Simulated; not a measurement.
# Monolayer P: surface electronic structure

How far below the vacuum do the levels of monolayer P lie, and where along the normal do they sit?

Calculated with an electronic-structure code; DFT, PBE, plane-wave PAW, default files, scalar-relativistic.

## 1. The starting structure

The structure is orthorhombic, space group Cmce (No. 64). Conventional cell: a = 3.316 Å, b = 10.484 Å, c = 4.379 Å, α = 90.00°, β = 90.00°, γ = 90.00°. Nearest to P lie 3 P at 2.22 to 2.24 Å.

Structure file:

```cif
data_structure
_symmetry_space_group_name_H-M 'P 1'
_symmetry_Int_Tables_number 1
_cell_length_a 5.4980
_cell_length_b 5.4980
_cell_length_c 4.3793
_cell_angle_alpha 90.000
_cell_angle_beta 90.000
_cell_angle_gamma 144.893
_cell_volume 76.13
loop_
_atom_site_label
_atom_site_type_symbol
_atom_site_fract_x
_atom_site_fract_y
_atom_site_fract_z
_atom_site_occupancy
P1 P 0.39838 0.60162 0.41932 1
P2 P 0.10162 0.89838 0.91932 1
P3 P 0.60162 0.39838 0.58068 1
P4 P 0.89838 0.10162 0.08068 1
```

## 2. The crystal that the slab is cut from

The crystal itself, as given and without relaxation, is the reference for what the surface changes.

Contents of input.yaml:

```yaml
crystal:
  lattice:
    - [1.6582, -5.242, 0.0]
    - [1.6582, 5.242, 0.0]
    - [0.0, 0.0, 4.3793]
  atoms:
    - { symbol: P, position: [0.39838, 0.60162, 0.41932] }
    - { symbol: P, position: [0.10162, 0.89838, 0.91932] }
    - { symbol: P, position: [0.60162, 0.39838, 0.58068] }
    - { symbol: P, position: [0.89838, 0.10162, 0.08068] }
kpoints:
  mp_grid: { grid: [8, 8, 6] }
scf:
  occupations: { method: fermi_dirac, width: 0.02 }
  n_extra_bands: 12
hamiltonian:
  xc: pbe
  pseudopotentials: { kind: paw }
output:
  forces: true
  stress: true
  efg: { contact_densities: true }
  dos:
    projected: true
    de: 0.05
    e_range: [-30, 12]
    nscf_kmesh: { grid: [12, 12, 10] }
```

Launch:

```bash
dft run input.yaml --threads 2 --pin off --max-ram 4096MiB --backend cpu --events-out ev --progress --plain --runs-dir out
```

Numbers of over 12 decimals in the logs are rounded to 6 here.

Output:

```text
scf.n_extra_bands = 12 over 10 filled bands (N_el = 20.0): the run solves 22 bands
Engine: dft, aarch64-unknown-linux-gnu
Pseudopotentials: kind: paw
Pseudopotential: P, paw, valence charge 5, recommended cutoff 420 eV (normal), P.paw
Functional definition: PBE
  parameter kappa = 0.804
  parameter beta = 0.066725
  exchange = pbe_x(kappa = kappa, mu = beta*pi^2/3)
  correlation = pbe_c(beta = beta)
Crystal: 4 atoms, lattice volume = 76.132 Å³
Basis set: ecut = 420 eV, 1491 PW (Γ), exchange–correlation on 80×80×60 points (8 copies of the dense FFT grid, shifted against one another)
Bands: 22, of which v1, the nominal top of the filled ones, is band 10 counted from 1 (9 counted from 0)
Symmetry: 8 space group operations
Space group: Cmce (ITA 64), of the structure as read, at distance tolerance 4.2e-5 Å
k-points: 84 of 384
Non-local potential: P, projectors of the file, l = 0: 2, l = 1: 2, l = 2: 2
PAW form: soft (Blöchl's): semilocal exchange-correlation on the pseudo side does not see the compensation charge
PAW one-centre angular grid: P, 110 points (default); XC on 64 Gauss nodes
Initial density: superposition of atomic densities (neutral atoms: chi_scale 0, normalization atom), corrected by the library's trained network
Initial wavefunctions: pseudopotential atomic-orbital guess
Functional: x = pbe(κ = 0.804, μ = 0.219515), c = pbe(β = 0.066725)
SCF iter   1: F=—  HF=-3022.654576 eV  |F-HF|=—  |Δ(HF+E_count)|=         —  Δρ=2.06e-3  dr2=2.10e-3  ethr=1.77e-3  ⟨swp⟩=7.4  Hψ=12172  notcnv=0  defer=75
preconditioner: auto → none  [insulator: Δε(μ)=0.153 eV  Ē_g=12.264 eV  σ=0.020 eV  W_gap=0.96  n_scr=12 (ndim 8)  ℏωp=19.0 eV  f_vac=0.000  D(μ)=0.03/eV (n_scr^D=0)  ε∞_Penn≈3.4]
SCF iter   2: F=—  HF=-3022.654118 eV  |F-HF|=—  |Δ(HF+E_count)|=   4.58e-4  Δρ=1.04e-3  dr2=6.96e-4  ethr=1.05e-5  ⟨swp⟩=3.2  Hψ=4113  notcnv=0  defer=459
SCF iter   3: F=—  HF=-3022.654067 eV  |F-HF|=—  |Δ(HF+E_count)|=   5.16e-5  Δρ=4.57e-4  dr2=1.45e-4  ethr=3.48e-6  ⟨swp⟩=2.0  Hψ=1856  notcnv=0  defer=459
SCF iter   4: F=—  HF=-3022.654079 eV  |F-HF|=—  |Δ(HF+E_count)|=   1.21e-5  Δρ=1.44e-4  dr2=1.17e-5  ethr=7.27e-7  ⟨swp⟩=2.8  Hψ=2535  notcnv=0  defer=459
SCF iter   5: F=—  HF=-3022.654090 eV  |F-HF|=—  |Δ(HF+E_count)|=   1.11e-5  Δρ=5.07e-5  dr2=2.26e-6  ethr=5.84e-8  ⟨swp⟩=2.3  Hψ=2043  notcnv=0  defer=459
SCF iter   6: F=—  HF=-3022.654090 eV  |F-HF|=—  |Δ(HF+E_count)|=   1.66e-8  Δρ=1.57e-5  dr2=4.18e-7  ethr=1.13e-8  ⟨swp⟩=2.6  Hψ=2401  notcnv=0  defer=459
SCF iter   7: F=-3022.654090 eV  HF=-3022.654090 eV  |F-HF|=4.69e-8  |Δ(HF+E_count)|=   1.19e-7  Δρ=6.11e-6  dr2=5.85e-8  ethr=5.00e-10  ⟨swp⟩=11.2  Hψ=10461  notcnv=0
SCF 1 converged in 7 iterations: F = -3022.654090 eV  dr2 = 5.85e-8
  greatest PAW one-centre occupation: 0.811 electrons in one spin orbital (limit 2), on the P atom at site 3 (counted from 0), in its partial waves of l = 0
NSCF: frozen V_eff on 258 k-points
SCF converged after 7 iterations
Free energy (F): -3022.654090 eV
Harris-Foulkes:  -3022.654090 eV  (|F-HF|=4.69e-8)
Internal energy: -3022.654029 eV  (E = F + TS)
E sigma→0 (E₀):  -3022.654059 eV
Entropy (-TS):   -0.000061 eV (-0.015 meV/atom)
Fermi energy:    7.739588 eV
--- Per-component energies (eV) ---
  E_band       = 17.198661
  E_kinetic    = 280.566184
  E_local      = -276.799596  (includes V_loc(G=0)·N_el)
  E_nonlocal   = 135.695849
  E_hartree    = 75.086869
  E_xc         = -245.372787
  E_vxc        = -242.313789  (∫ρ·V_xc dr)
  E_paw        = -2277.327696  (= ΣΔE_a)
  E_vpaw       = -30.121480  (= ΣTr[D̂ρ^β])
  E_aug_tail   = 0.000013  (compensation charges beyond the density's cutoff)
  E_ewald      = -714.502864
  E_smearing   = -0.000061  (= −TS)
  E_closure    = 0.000000  (closes the sum)
  Σ components = -3022.654090   (vs F -3022.654090, Δ=0.00e0)
--- Forces (eV/Å), atoms counted from 1 ---
  atom   1  P      0.00000000     0.09548889     0.05436474
  atom   2  P      0.00000000    -0.09548889     0.05436474
  atom   3  P      0.00000000    -0.09548889    -0.05436474
  atom   4  P      0.00000000     0.09548889    -0.05436474
  max |Σ_I F_I| component: 6.94e-18 eV/Å
--- Stress (GPa, compression-positive) ---
        1.649756       0.000000       0.000000
        0.000000       2.717338       0.000000
        0.000000       0.000000       1.972057
  P = ⅓ Tr σ = 2.1131 GPa (21.131 kbar)
--- PAW observables at the nuclei: V_zz in 10²¹ V/m², potentials from the cell's mean, atoms counted from 1 ---
  atom   1  P  V_zz =    -7.559841   η = 0.0422   by run symmetry: allowed
            electrostatic potential = -1493.031941 V   contact ρ = 16026.602996 e/Å³
  atom   2  P  V_zz =    -7.559841   η = 0.0422   by run symmetry: allowed
            electrostatic potential = -1493.031941 V   contact ρ = 16026.602996 e/Å³
  atom   3  P  V_zz =    -7.559841   η = 0.0422   by run symmetry: allowed
            electrostatic potential = -1493.031941 V   contact ρ = 16026.602996 e/Å³
  atom   4  P  V_zz =    -7.559841   η = 0.0422   by run symmetry: allowed
            electrostatic potential = -1493.031941 V   contact ρ = 16026.602996 e/Å³
--- Band table (eV; the first three rows and the last of 84) ---
  k-point 0: bands = [... 6 lower, 3.5994, 4.8064, 5.0828, 6.2872, 8.3968, 8.7542, 9.5192, 10.6493, ... 8 higher]
  k-point 1: bands = [... 6 lower, 3.7166, 5.0367, 5.4009, 5.8419, 8.7702, 9.3046, 9.5221, 10.3404, ... 8 higher]
  k-point 2: bands = [... 6 lower, 4.0395, 4.8448, 4.8953, 6.9630, 8.7991, 9.1425, 10.0038, 10.9962, ... 8 higher]
  k-point 83: bands = [... 6 lower, 5.0625, 5.0625, 6.0168, 6.0168, 9.0341, 9.0341, 10.2300, 10.2300, ... 8 higher]
```

The job ended after 11 s (2 threads of Arm Neoverse V2, shared host; peak memory 0.45 GiB).

Reading the cycles: dr2 is the Hartree energy of the density residual (eV), the measure of convergence; HF is the Harris–Foulkes estimate of the energy, which meets the free energy F at convergence.

Numbers from this step:

```yaml
free_energy: -3022.6541 eV
fermi_energy: 7.740 eV
gap_by_band_count: 0.1562 eV
symmetry_operations: 8
pressure: 2.113 GPa
zero_of_energy: Fermi level
share_of_occupied_states_in_no_projected_shell: 0.0157 of the occupied states in the window
dos_at_the_fermi_level: 0.0249 states/eV/cell
```

Recipe: projected DOS times atomic cross section and asymmetry factor (unpolarised light, 90° from the beam), occupied states only, Fermi edge at 20 K, a Lorentzian width of 0.1 eV growing by 0 eV per eV of binding energy, and a resolution of 0.3 eV. Curves are cut 10 eV under the photon energy, above any shell that the free atom's threshold puts out of reach, or at the lower edge of the window: 11.2 eV at 21.2 eV, 17.4 eV at 100 eV, 17.4 eV at 1486.7 eV and 17.4 eV at 8047.8 eV. Matrix elements of the solid and inelastic losses aren't modelled, nor non-dipole terms, which matter above 3 keV.

How the area divides among the shells (%):

| shell | 21.2 eV | 100 eV | 1486.7 eV | 8047.8 eV |
| --- | --- | --- | --- | --- |
| P 3s | 5.5 | 34.0 | 73.3 | 93.7 |
| P 3p | 94.5 | 66.0 | 26.7 | 6.3 |

The DOS rests on a finite mesh, so a small value at the Fermi level is uncertain. At the Fermi level the DOS is 0.02 states/eV a cell, a small value.

## 3. Relaxing the atoms

Levels and vacuum steps follow bond lengths, so the atoms are relaxed first. A dispersion term is on.

The cell differs from the one that the last finished run ended in (a 5.498 → 4.379 Å, b 5.498 → 3.316 Å, c 4.379 → 17.131 Å, γ 144.9 → 90.0°).

Contents of input.yaml:

```yaml
crystal:
  lattice:
    - [4.3793, 0.0, 0.0]
    - [0.0, 3.3164, 0.0]
    - [0.0, 0.0, 17.13076816]
  atoms:
    - { symbol: P, position: [0.41932, 0.0, 0.562191261] }
    - { symbol: P, position: [0.08068, 0.5, 0.562191261] }
    - { symbol: P, position: [0.91932, 0.5, 0.437808739] }
    - { symbol: P, position: [0.58068, 0.0, 0.437808739] }
kpoints:
  mp_grid: { grid: [6, 6, 1] }
scf:
  occupations: { method: fermi_dirac, width: 0.02 }
  n_extra_bands: 8
hamiltonian:
  xc: pbe
  pseudopotentials: { kind: paw }
  dispersion: d3bj
output:
  forces: true
  write_potential: true
  volumetric_format: []
relax:
  f_tol: 0.03
  max_steps: 45
  cell: { fix: [c, alpha, beta] }
```

Output:

```text
[...]
Crystal: 4 atoms, lattice volume = 248.799 Å³
Basis set: ecut = 420 eV, 4905 PW (Γ), exchange–correlation on 60×48×240 points (8 copies of the dense FFT grid, shifted against one another)
Bands: 18, of which v1, the nominal top of the filled ones, is band 10 counted from 1 (9 counted from 0)
Symmetry: 8 space group operations
[...]
k-points: 16 of 36
[...]
SCF iter   1: F=—  HF=-3023.613260 eV  |F-HF|=—  |Δ(HF+E_count)|=         —  Δρ=1.54e-3  dr2=7.16e-3  ethr=1.77e-3  ⟨swp⟩=11.0  Hψ=2514  notcnv=0
[...]
SCF iter   6: F=-3023.612946 eV  HF=-3023.612946 eV  |F-HF|=5.77e-10  |Δ(HF+E_count)|=   3.69e-7  Δρ=8.43e-7  dr2=2.42e-9  ethr=5.00e-10  ⟨swp⟩=11.0  Hψ=1820  notcnv=0
SCF 1 converged in 6 iterations: F = -3023.612946 eV  dr2 = 2.42e-9
[...]
relax step   1: F+E_penalty+E_count = -3023.61294560 eV  Δ(F+E_penalty+E_count) = +0.000e0 eV  max|allowed force component| = 2.653e-2 eV/Å  Δτ_max = 0.0000 Å  P = -0.037 GPa  Ω = 248.799 Å³  fix = [c, alpha, beta]  reactions: c -0.079 GPa  (6 SCF iters, dr2 threshold 1.00e-7 eV, accepted)
Crystal: 4 atoms, lattice volume = 249.027 Å³
Basis set: ecut = 420 eV, 4909 PW (Γ), exchange–correlation on 60×48×240 points (8 copies of the dense FFT grid, shifted against one another)
[...]
iter 1 solved again at ethr=3.21e-7 eV; its pass at ethr=3.10e-3 eV (dr2=6.42e-5 eV) is discarded
[...]
SCF iter   5: F=-3023.613525 eV  HF=-3023.613525 eV  |F-HF|=7.16e-10  |Δ(HF+E_count)|=   2.60e-9  Δρ=6.62e-7  dr2=1.00e-9  ethr=1.38e-10  ⟨swp⟩=10.0  Hψ=1677  notcnv=0
SCF 2 converged in 5 iterations: F = -3023.613525 eV  dr2 = 1.00e-9
relax step   2: F+E_penalty+E_count = -3023.61352501 eV  Δ(F+E_penalty+E_count) = -5.794e-4 eV  max|allowed force component| = 2.313e-2 eV/Å  Δτ_max = 0.0016 Å  P = -0.008 GPa  Ω = 249.027 Å³  energy of the carried Pulay correction = -8.788e-6 eV  fix = [c, alpha, beta]  reactions: c -0.029 GPa  (5 SCF iters, dr2 threshold 2.76e-8 eV, accepted)
Crystal: 4 atoms, lattice volume = 250.386 Å³
Basis set: ecut = 420 eV, 4949 PW (Γ), exchange–correlation on 60×48×240 points (8 copies of the dense FFT grid, shifted against one another)
[...]
SCF iter   7: F=-3023.613854 eV  HF=-3023.613854 eV  |F-HF|=1.82e-12  |Δ(HF+E_count)|=  5.09e-11  Δρ=2.36e-8  dr2=1.32e-12  ethr=1.00e-12  ⟨swp⟩=7.8  Hψ=1315  notcnv=0
SCF 3 converged in 7 iterations: F = -3023.613854 eV  dr2 = 1.32e-12
[...]
relax step   3: F+E_penalty+E_count = -3023.61385368 eV  Δ(F+E_penalty+E_count) = -3.287e-4 eV  max|allowed force component| = 2.160e-2 eV/Å  Δτ_max = 0.0066 Å  P = +0.009 GPa  Ω = 250.386 Å³  energy of the carried Pulay correction = -6.517e-5 eV  fix = [c, alpha, beta]  reactions: c +0.052 GPa  (7 SCF iters, accepted)
[...]
SCF iter   1: F=—  HF=-3023.613924 eV  |F-HF|=—  |Δ(HF+E_count)|=         —  Δρ=6.14e-6  dr2=9.25e-9  ethr=3.73e-6  ⟨swp⟩=3.2  Hψ=3373  notcnv=0
eigensolver tolerance schedule: the retry pair's looser diagonalisation over-reported the residual by 80625.45 of it (diagonalisation noise at an unbounded share of the residual, at the tolerance the schedule requests for it); recorded, not acted on — ethr = c·dr2/N_el stays at c = 1.0e-1
[...]
SCF iter   2: F=—  HF=-3023.613943 eV  |F-HF|=—  |Δ(HF+E_count)|=   1.91e-5  Δρ=3.11e-6  dr2=2.39e-9  ethr=4.62e-11  ⟨swp⟩=4.9  Hψ=829  notcnv=0
[...]
SCF iter   4: F=-3023.613944 eV  HF=-3023.613944 eV  |F-HF|=3.37e-10  |Δ(HF+E_count)|=   2.52e-7  Δρ=9.09e-8  dr2=1.13e-11  ethr=1.00e-12  ⟨swp⟩=13.1  Hψ=2009  notcnv=0
SCF 4 converged in 4 iterations: F = -3023.613944 eV  dr2 = 1.13e-11
relax step   4: F+E_penalty+E_count = -3023.61394445 eV  Δ(F+E_penalty+E_count) = -9.077e-5 eV  max|allowed force component| = 2.158e-2 eV/Å  Δτ_max = 0.0000 Å  P = +0.009 GPa  Ω = 250.386 Å³  fix = [c, alpha, beta]  reactions: c +0.053 GPa  stress off target by 3.04e-2 GPa on what of the cell is left free  SCF on the basis re-selected at this cell (its energy is not comparable with the rows above)  (4 SCF iters)
basis re-selected at this cell: Δ(F+E_penalty+E_count) = -9.077e-5 eV, ΔP = +0.001 GPa vs the last step (what re-selecting the basis moved, of the pressure what is left beyond the Pulay correction that the steps carried, after the strain that the cell walked since its last selection, with what the two solves' SCF thresholds leave and, on support functions, any second-order correction that the steps lacked; it is no m [...]
WARN: The output density's exchange-correlation potential varies sharply where the density is thin. Do not read a vacuum level from v_tot or v_xc, or from such a field of the output density. On a cell that repeats whose density bears no net charge and no dipole along the vacuum's axis use v_es (v_loc + v_h of the components); under efield.dipole_correction with no amplitude use v_es + v_field, which holds any externa [...]
SCF converged after 4 iterations
Free energy (F): -3023.613944 eV
[...]
Internal energy: -3023.613944 eV  (E = F + TS)
E sigma→0 (E₀):  -3023.613944 eV
Fermi energy:    -0.874379 eV
[...]
--- Forces (eV/Å), atoms counted from 1 ---
  atom   1  P     -0.00204545     0.00000000     0.02158233
  atom   2  P      0.00204545     0.00000000     0.02158233
  atom   3  P     -0.00204545     0.00000000    -0.02158233
  atom   4  P      0.00204545     0.00000000    -0.02158233
  max |Σ_I F_I| component: 8.33e-17 eV/Å
--- Stress (GPa, compression-positive) ---
        0.005952       0.000000       0.000000
        0.000000      -0.030430       0.000000
        0.000000       0.000000       0.052820
  P = ⅓ Tr σ = 0.0094 GPa (0.094 kbar)
--- Band table (eV; the first three rows and the last of 16) ---
  k-point 0: bands = [... 6 lower, -4.7870, -3.1177, -3.0677, -1.2449, -0.5038, 0.2457, 1.4009, 2.1691, ... 4 higher]
  k-point 1: bands = [... 6 lower, -5.6629, -4.0963, -2.9804, -1.3995, -0.1876, 0.7787, 2.4930, 2.8734, ... 4 higher]
  k-point 2: bands = [... 6 lower, -4.8595, -4.0231, -3.1199, -2.2457, -0.2732, 0.6691, 0.9182, 1.4362, ... 4 higher]
  k-point 15: bands = [... 6 lower, -6.1394, -6.1394, -2.5682, -2.5682, 1.1569, 1.1569, 3.0412, 3.0412, ... 4 higher]
--- Relaxed structure (3 steps of the walk, 3 accepted, 1 SCFs on fresh bases) ---
  F+E_penalty+E_count = -3023.61394445 eV   max|allowed force component| = 2.158e-2 eV/Å   (the final SCF, on the basis selected at the relaxed cell)
  cell:  # Å, volume = 250.3857 Å³
    - [4.421104, 0.0, 0.0]
    - [0.0, 3.305993, 0.0]
    - [0.0, 0.0, 17.13076816]
  atoms:
    - { symbol: P, position: [0.417908, 0, 0.561893] }
    - { symbol: P, position: [0.082092, 0.5, 0.561893] }
    - { symbol: P, position: [0.917908, 0.5, 0.438107] }
    - { symbol: P, position: [0.582092, 0, 0.438107] }
```

It took 7.2 s on 2 threads; peak memory 0.45 GiB.

Step by step:

```csv
step,energy less that of the first step (eV),largest force component (eV/Å),pressure (GPa),volume (Å³)
1,0.0000,0.0265,-0.04,248.80
2,-0.0006,0.0231,-0.01,249.03
3,-0.0009,0.0216,0.01,250.39
4*,-0.0010,0.0216,0.01,250.39
```

Relaxation steps marked * repeat the geometry before them on a plane-wave basis chosen anew for their cell, so energy and pressure can jump there.

The run keeps the 8 symmetry operations that it works with, so distortions that break them were not tested.

```csv
cell as run,before,after,change
a (Å),4.379,4.421,+1.0 %
b (Å),3.316,3.306,-0.3 %
```

Final coordinates:

```cif
data_structure
_symmetry_space_group_name_H-M 'P 1'
_symmetry_Int_Tables_number 1
_cell_length_a 4.4211
_cell_length_b 3.3060
_cell_length_c 17.1308
_cell_angle_alpha 90.000
_cell_angle_beta 90.000
_cell_angle_gamma 90.000
_cell_volume 250.39
loop_
_atom_site_label
_atom_site_type_symbol
_atom_site_fract_x
_atom_site_fract_y
_atom_site_fract_z
_atom_site_occupancy
P1 P 0.41791 0.00000 0.56189 1
P2 P 0.08209 0.50000 0.56189 1
P3 P 0.91791 0.50000 0.43811 1
P4 P 0.58209 0.00000 0.43811 1
```

A gap read on the k-mesh alone can miss the band edges.

This step gave:

| Quantity | Value |
| --- | --- |
| free energy | -3023.6139 eV |
| Fermi energy | -0.8744 eV |
| pressure | 0.009447 GPa |
| gap on the k-mesh | 0.7411 eV |
| ionisation potential, upper face | 4.904 eV |
| upper vacuum level less the lowest empty level (Kohn–Sham affinity) | 4.163 eV |
| ionisation potential, lower face | 4.904 eV |

The relaxation ends with a largest force component of 0.022 eV/Å.

[end of part 1 of 3]

[Logs are printed without paths, hosts, clocks, repeated set-up lines and the standing remarks that a program may print on its own settings, such as how far it seeks lower states.]

[Hosts, paths, dates, database ids (printed as entryN), source tags and the programs' standing remarks are cut or masked in the printed files.]

[Maps of the electrostatic potential energy from the program leave out the sawtooth potential of an applied field or a dipole correction, so their vacuum need not be flat; work functions include it.]
